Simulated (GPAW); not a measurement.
CdBr2, treated twice.

The database entry behind the starting cell has ideal inner coordinates that were not refined, so it need not match the best structure at ambient conditions.

The cell holds 3 atoms: 1 Cd and 2 Br. Cell: a = 3.985 Å, b = 3.985 Å, c = 14.100 Å, α = 90.0°, β = 90.0°, γ = 120.0°. It derives from CdBr2. Vacuum lies along c.

```xyz
3
Lattice="3.9850 0.0000 0.0000 -1.9925 3.4511 0.0000 0.0000 0.0000 14.1000" Properties=species:S:1:pos:R:3
Cd    0.0000    2.3007    7.0500
Br    1.9925    1.1504    8.6201
Br    0.0000    0.0000    5.4799
```

The first (GPAW, one-shot HSE06 on LDA, PAW, 9×9×1 mesh, static) moved the gap on the mesh from 3.10 eV to 4.42 eV.

Question: What gap does the second give (GPAW, one-shot Hartree-Fock on LDA, PAW, 9×9×1 mesh, static)?

10.53 eV, that is +6.11 eV from the first. Without screening, exchange opens the gap far too much.

Measured cost of this study's runs, whether or not they are used above (GPAW, CdBr2, 3 atoms, k-mesh 9×9×1, cutoff 450 eV), all on 4 MPI ranks of Arm Neoverse V1, shared host:

| run | level | wall time |
| --- | --- | --- |
| SCF | LDA | 7.3 s |
| hybrid levels | HSE06 on LDA | 4.2 s |
| hybrid levels | Hartree-Fock on LDA | 4.5 s |

Each time is that of one step. Some steps read the files of earlier runs, which need not all be listed here.

[Paths, hosts, dates, memory and timing lines, banners, echoed tables and standing remarks are left out of the program output.]

[Logs are printed without paths, hosts, clocks, repeated set-up lines and the standing remarks that a program may print on its own settings, such as how far it seeks lower states.]

[Runs of the session that timed out or met a known fault of the program may be left out.]

[Hosts, paths, dates, database ids (printed as entryN), source tags and the programs' standing remarks are cut or masked in the printed files.]
